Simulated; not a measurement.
# CdH2O2 (model structure): what the settings do to the optical spectrum

How far do the settings move the optical read-outs of CdH2O2 (model structure)? The structure is a model built here, which may or may not match a known phase.

Main program and level: unnamed code; DFT, PBE, plane-wave PAW, default files, scalar-relativistic, independent-particle optical response without local fields.

Report form: the programs' logs are mostly left out.

## 1. Set-up

The cell holds 5 atoms: 1 Cd, 2 O and 2 H. Cell: a = 3.428 Å, b = 3.428 Å, c = 32.186 Å, α = 90.0°, β = 90.0°, γ = 62.1°. All Zn replaced by Cd in a single layer of ZnH2O2. Vacuum lies along c. The height across the vacuum is the one that the program set for its solve, not the one typed.

Coordinates:

```cif
data_structure
_symmetry_space_group_name_H-M 'P 1'
_symmetry_Int_Tables_number 1
_cell_length_a 3.4280
_cell_length_b 3.4280
_cell_length_c 32.1864
_cell_angle_alpha 90.000
_cell_angle_beta 90.000
_cell_angle_gamma 62.062
_cell_volume 334.14
loop_
_atom_site_label
_atom_site_type_symbol
_atom_site_fract_x
_atom_site_fract_y
_atom_site_fract_z
_atom_site_occupancy
Cd1 Cd 0.00000 0.00000 0.30985 1
O2 O 0.35863 0.25933 0.27410 1
O3 O 0.74067 0.64137 0.34560 1
H4 H 0.46455 0.12078 0.24471 1
H5 H 0.87922 0.53545 0.37499 1
```

## 2. Relaxation

The structure was built or cut out here, so it is relaxed before any spectrum is computed.

This step: DFT, PBE, plane-wave PAW, default files, scalar-relativistic, relaxation.

Contents of input.yaml:

```yaml
crystal:
  lattice:
    - [3.42795051, 0.0, 0.0]
    - [1.60602285, 3.02845427, 0.0]
    - [0.0, 0.0, 19.94594595]
  atoms:
    - { symbol: Cd, position: [0.0, 0.0, 0.5] }
    - { symbol: O, position: [0.35862698, 0.25933298, 0.44231128] }
    - { symbol: O, position: [0.74066702, 0.64137302, 0.55768872] }
    - { symbol: H, position: [0.46454959, 0.12078159, 0.39488611] }
    - { symbol: H, position: [0.87921841, 0.53545041, 0.60511389] }
  periodic: [true, true, false]
kpoints:
  mp_grid: { grid: [9, 9, 1] }
scf:
  occupations: { method: fermi_dirac, width: 0.05 }
hamiltonian:
  xc: pbe
  pseudopotentials: { kind: paw }
output:
  forces: true
  stress: true
relax:
  f_tol: 0.02
  max_steps: 50
  cell: {}
```

Run with:

```bash
$ dft run input.yaml --threads 4 --pin off --max-ram 8192MiB --backend cpu --events-out ev --progress --plain --runs-dir out
```

The job ended after 25 s (4 threads of Intel Xeon Platinum 8488C (Sapphire Rapids), shared host; peak memory 0.71 GiB; 95 s of CPU time).

With the open boundary the program solves in a cell lengthened to 32.2 Å along the normal; volumes below are of that cell.

The steps of the relaxation:

| step | energy less that of the first step (eV) | largest force component (eV/Å) | volume (Å³) |
| --- | --- | --- | --- |
| 1 | 0.0000 | 2.9988 | 334.14 |
| 2 | -0.2817 | 1.5284 | 345.81 |
| 3 | -0.3749 | 0.5699 | 355.02 |
| 4 | -0.4278 | 0.1328 | 348.87 |
| 5 | -0.4444 | 0.1548 | 351.30 |
| 6 | -0.4494 | 0.0096 | 353.30 |
| 7 | -0.4493 | 0.0016 | 353.54 |
| 8* | -0.4673 | 0.0044 | 353.54 |
| 9 | -0.4667 | 0.0129 | 356.04 |
| 10 | -0.4664 | 0.0007 | 356.58 |
| 11* | -0.4685 | 0.0010 | 356.58 |

Relaxation steps marked * repeat the geometry before them on a plane-wave basis chosen anew for their cell, so energy and pressure can jump there.

Forces are held to the 2 operations that the run works with; a distortion that breaks them can't arise in this run.

```
cell as run  before  after  change
      a (Å)   3.428  3.575  +4.3 %
      b (Å)   3.428  3.575  +4.3 %
      γ (°)   62.06  60.08  -3.2 %
```

The atoms that moved most (Å, along periodic axes as changes of fractional coordinates times the final cell, across vacuum about the mean position):

```csv
atom,dx,dy,dz,length
H5,-0.368,0.126,-0.035,0.391
H4,0.061,0.385,0.035,0.391
Cd1,0.164,-0.272,0.000,0.317
O2,0.202,-0.042,0.058,0.214
O3,-0.058,-0.197,-0.058,0.214
```

Final coordinates:

```cif
data_structure
_symmetry_space_group_name_H-M 'P 1'
_symmetry_Int_Tables_number 1
_cell_length_a 3.5752
_cell_length_b 3.5752
_cell_length_c 32.1864
_cell_angle_alpha 90.000
_cell_angle_beta 90.000
_cell_angle_gamma 60.078
_cell_volume 356.58
loop_
_atom_site_label
_atom_site_type_symbol
_atom_site_fract_x
_atom_site_fract_y
_atom_site_fract_z
_atom_site_occupancy
Cd1 Cd 0.08861 0.91139 0.30985 1
O2 O 0.42202 0.24481 0.27589 1
O3 O 0.75519 0.57798 0.34381 1
H4 H 0.42177 0.24453 0.24581 1
H5 H 0.75547 0.57823 0.37389 1
```

The relaxation ends with a largest force component of 0.0010 eV/Å.

## 3. Spectrum

With the density converged, the vertical transitions are summed over the zone.

This step: DFT, PBE, plane-wave PAW, default files, scalar-relativistic, independent-particle optical response without local fields.

Contents of input.yaml:

```yaml
crystal:
  lattice:
    - [3.5746948391, 0.0618993027, 0.0]
    - [1.7294592743, 3.1290965685, 0.0]
    - [0.0, 0.0, 19.12]
  atoms:
    - { symbol: Cd, position: [0.0886082226, -0.0886082226, 0.5] }
    - { symbol: O, position: [0.4220220728, 0.2448093028, 0.4428321526] }
    - { symbol: O, position: [0.7551906972, 0.5779779272, 0.5571678474] }
    - { symbol: H, position: [0.4217743189, 0.2445333115, 0.3921925018] }
    - { symbol: H, position: [0.7554666885, 0.5782256811, 0.6078074982] }
kpoints:
  mp_grid: { grid: [9, 9, 1] }
scf:
  occupations: { method: fixed }
hamiltonian:
  xc: pbe
  pseudopotentials: { kind: paw }
output:
  optics:
    e_range: [0, 12]
    de: 0.05
    sigma: 0.1
    nscf_kmesh: { grid: [12, 12, 1] }
    bands: { spectra_wanted_up_to: 12 }
```

Run time: 19 s. Hardware: 4 threads; peak memory 1.1 GiB; 73 s of CPU time.

This step gave:

| Property | Result |
| --- | --- |
| static polarisability along x | 1.011 Å |
| onset (0.5 % absorbance, or the direct gap if higher) | 3.091 eV |
| strongest absorbance peak | 11.68 eV |
| peak absorbance | 6.650 % |
| least direct gap on the mesh | 2.293 eV |
| bands summed | 46 |
| spectra valid up to | 16.75 eV |
| program's estimate of the k-sum error in Im epsilon | 0.19 % |
| electrons in the f-sum | 8.285 |

The absorbance of the free sheet, E ∥ x or y has structure finer than the step of the table below, so its rows give means over 0.25 eV, whole bins alone (the curve runs from 0 to 12 eV). Peaks (eV: height): 3.650: 2.73, 7.800: 5.88, 10.450: 6.08, 11.700: 6.63.

Absorbance of the free sheet, E ∥ x or y against photon energy; means over each step:

```
photon energy (eV)  absorbance of the free sheet, E ∥ x or y (%)
              2.00                                        2.4e-5
              2.25                                        0.0141
              2.50                                         0.104
              2.75                                         0.200
              3.00                                         0.359
              3.25                                          1.75
              3.50                                          2.43
              3.75                                          2.62
              4.00                                          2.33
              4.25                                          2.08
              4.50                                          1.88
              4.75                                          1.74
              5.00                                          1.64
              5.25                                          1.79
              5.50                                          2.43
              5.75                                          2.42
              6.00                                          2.55
              6.25                                          3.07
              6.50                                          2.60
              6.75                                          2.66
              7.00                                          3.40
              7.25                                          3.59
              7.50                                          4.09
              7.75                                          5.41
              8.00                                          4.59
              8.25                                          3.97
              8.50                                          4.32
              8.75                                          4.24
              9.00                                          3.98
              9.25                                          3.59
              9.50                                          3.52
              9.75                                          3.77
             10.00                                          3.69
             10.25                                          4.53
             10.50                                          5.68
             10.75                                          3.64
             11.00                                          3.24
             11.25                                          4.57
             11.50                                          5.56
             11.75                                          6.11
```

## 4. Biaxial strain, x -4.0 %, y -4.0 %

Deforming the cell changes overlaps and with them gaps and oscillator strengths.

input.yaml, as its differences from that of step 3:

```diff
@@ -2,4 +2,4 @@
   lattice:
-    - [3.5746948391, 0.0618993027, 0.0]
-    - [1.7294592743, 3.1290965685, 0.0]
+    - [3.4317070456, 0.0594233306, 0.0]
+    - [1.6602809033, 3.0039327058, 0.0]
     - [0.0, 0.0, 19.12]
```

Wall time 17 s (4 threads); peak memory 1.1 GiB.

Numbers from this step:

* static polarisability along x: 1.008 Å
* onset (0.5 % absorbance, or the direct gap if higher): 3.130 eV
* strongest absorbance peak: 11.86 eV
* peak absorbance: 5.771 %
* least direct gap on the mesh: 2.188 eV
* spectra valid up to: 17.17 eV
* electrons in the f-sum: 8.648

The atoms keep their fractional positions in the strained cell; they aren't relaxed.

The absorbance of the free sheet has structure finer than the step of the table below, so its rows give means over 0.5 eV, whole bins alone (the curve runs from 0 to 12 eV). Peaks (eV: height): base run 3.65: 2.73, 7.80: 5.88, 10.45: 6.08, 11.70: 6.63; biaxial strain, x -4.0 %, y -4.0 % 3.50: 2.64, 9.05: 5.71, 10.45: 5.54, 11.85: 5.77.

The runs together. Absorbance of the free sheet against photon energy; means over each step:

```
photon energy (eV)  base run (%)  biaxial strain, x -4.0 %, y -4.0 % (%)
               1.5             0                                       0
               2.0        5.7e-4                                 0.00418
               2.5         0.103                                   0.122
               3.0         0.565                                   0.388
               3.5          2.43                                    2.20
               4.0          2.34                                    2.09
               4.5          1.89                                    1.64
               5.0          1.65                                    1.62
               5.5          2.31                                    2.04
               6.0          2.65                                    2.24
               6.5          2.67                                    2.61
               7.0          3.30                                    3.15
               7.5          4.23                                    3.04
               8.0          4.71                                    3.58
               8.5          4.22                                    4.52
               9.0          3.98                                    5.31
               9.5          3.59                                    4.46
              10.0          3.76                                    4.29
              10.5          5.15                                    5.20
              11.0          3.44                                    3.88
              11.5          5.66                                    4.51
```

The static polarisability stays at 1.01 Å, the least direct gap goes from 2.29 to 2.19 eV and the onset goes from 3.09 to 3.13 eV, at about the same cost.

## 5. Uniaxial strain, x -4.0 %

input.yaml, as its differences from that of step 4:

```diff
@@ -2,4 +2,4 @@
   lattice:
-    - [3.4317070456, 0.0594233306, 0.0]
-    - [1.6602809033, 3.0039327058, 0.0]
+    - [3.4317070456, 0.0618993027, 0.0]
+    - [1.6602809033, 3.1290965685, 0.0]
     - [0.0, 0.0, 19.12]
```

Run time: 28 s. Hardware: 4 threads; peak memory 1.5 GiB.

This step gave:

- static polarisability along x: 1.002 Å
- onset (0.5 % absorbance, or the direct gap if higher): 3.165 eV
- least direct gap on the mesh: 2.207 eV
- spectra valid up to: 16.86 eV
- program's estimate of the k-sum error in Im epsilon: 0.16 %
- electrons in the f-sum: 8.485

The atoms keep their fractional positions in the strained cell; they aren't relaxed.

The static polarisability goes from 1.01 to 1.00 Å, the least direct gap goes from 2.29 to 2.21 eV and the onset goes from 3.09 to 3.16 eV, at 1.5 times the base run's time.

## 6. Cost and result

Times are for 4 threads of Intel Xeon Platinum 8488C (Sapphire Rapids), shared host. The series side by side:

| no. | run | least direct gap on the mesh (eV) | static polarisability along x (Å) | onset (0.5 % absorbance, or the direct gap if higher) (eV) | time | memory (GiB) |
| --- | --- | --- | --- | --- | --- | --- |
| 1 | spectrum | 2.293 | 1.011 | 3.091 | 19 s | 1.1 |
| 2 | biaxial strain, x -4.0 %, y -4.0 % | 2.188 | 1.008 | 3.130 | 17 s | 1.1 |
| 3 | uniaxial strain, x -4.0 % | 2.207 | 1.002 | 3.165 | 28 s | 1.5 |

## 7. Outcome

| Property | Result |
| --- | --- |
| static polarisability along x | 1.01 Å |
| onset (0.5 % absorbance, or the direct gap if higher) | 3.09 eV |
| strongest absorbance peak | 11.7 eV |
| peak absorbance | 6.65 % |

What this shows: The static polarisability changes by under 1 % in “uniaxial strain, x -4.0 %” and “biaxial strain, x -4.0 %, y -4.0 %”. The absorbance passes 0.5 % only at 3.09 eV, 0.80 eV above the least direct gap: the lowest transitions are weak or forbidden for this polarisation, or few states take part. Across the runs of step 6 the least direct gap on the mesh runs from 2.19 eV (biaxial strain, x -4.0 %, y -4.0 %) to 2.29 eV (spectrum), while the wall time spans a factor of 1.6. Excitons and phonon-assisted transitions are missing, and so are local fields; PBE gaps are as a rule too small, which pulls the onset down and the polarisability up. In the base run ε includes the program's bounded estimate of what the bands above those summed add. In the base run the cell is 19.1 Å high, and the in-plane polarisability is (ε − 1) times that height over 4π; a run in another cell uses its own height.

[Logs are printed without paths, hosts, clocks, repeated set-up lines and the standing remarks that a program may print on its own settings, such as how far it seeks lower states.]

[Hosts, paths, dates, database ids (printed as entryN), source tags and the programs' standing remarks are cut or masked in the printed files.]
